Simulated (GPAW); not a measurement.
Records of electronic-structure calculations.

```
! title: Mg2Si (Fm-3m): G0W0 with GPAW, start to end
! method: DFT, PBE, plane waves, PAW (and 1 further level or step)
! program: GPAW 26.7.0
! settings of one run: cutoff 450 eV, GPAW PAW setups 1.2.1 data release, 4×4×4 k-mesh, nbands 765
! cost: 4 runs, 3.7 min in all on 8 MPI ranks of Intel Xeon Platinum 8259CL at 2.50GHz (Skylake/Cascade Lake), shared host (the runs of this entry)
! notes: The cell and positions come from the Crystallography Open Database and are kept as given unless a step says otherwise. Bands and cutoff are finite, so the gap is not at the basis limit. The miss can reach some tenths of an eV and take either sign; the mesh is an error of its own. The 4×4×4 mesh is coarse for this cell, which bears on the long-range parts of exchange and screening.
! PBE gap: 0.20 eV, indirect
! G0W0 gap on the mesh: 0.61 eV
! GW settings: 4×4×4 mesh, 351 bands, screening to 180 eV, Godby-Needs plasmon pole
! known limits: not at the basis limit; coarse k mesh
CELL_PARAMETERS angstrom
0.00000 3.17500 3.17500
3.17500 0.00000 3.17500
3.17500 3.17500 0.00000
ATOMIC_POSITIONS crystal
Mg 0.25000 0.25000 0.25000
Mg 0.75000 0.75000 0.75000
Si 0.00000 0.00000 0.00000
```

[Paths, hosts, dates, memory and timing lines, banners, echoed tables and standing remarks are left out of the program output.]

[Logs are printed without paths, hosts, clocks, repeated set-up lines and the standing remarks that a program may print on its own settings, such as how far it seeks lower states.]

[Runs of the session that timed out or met a known fault of the program may be left out.]

[Hosts, paths, dates, database ids (printed as entryN), source tags and the programs' standing remarks are cut or masked in the printed files.]
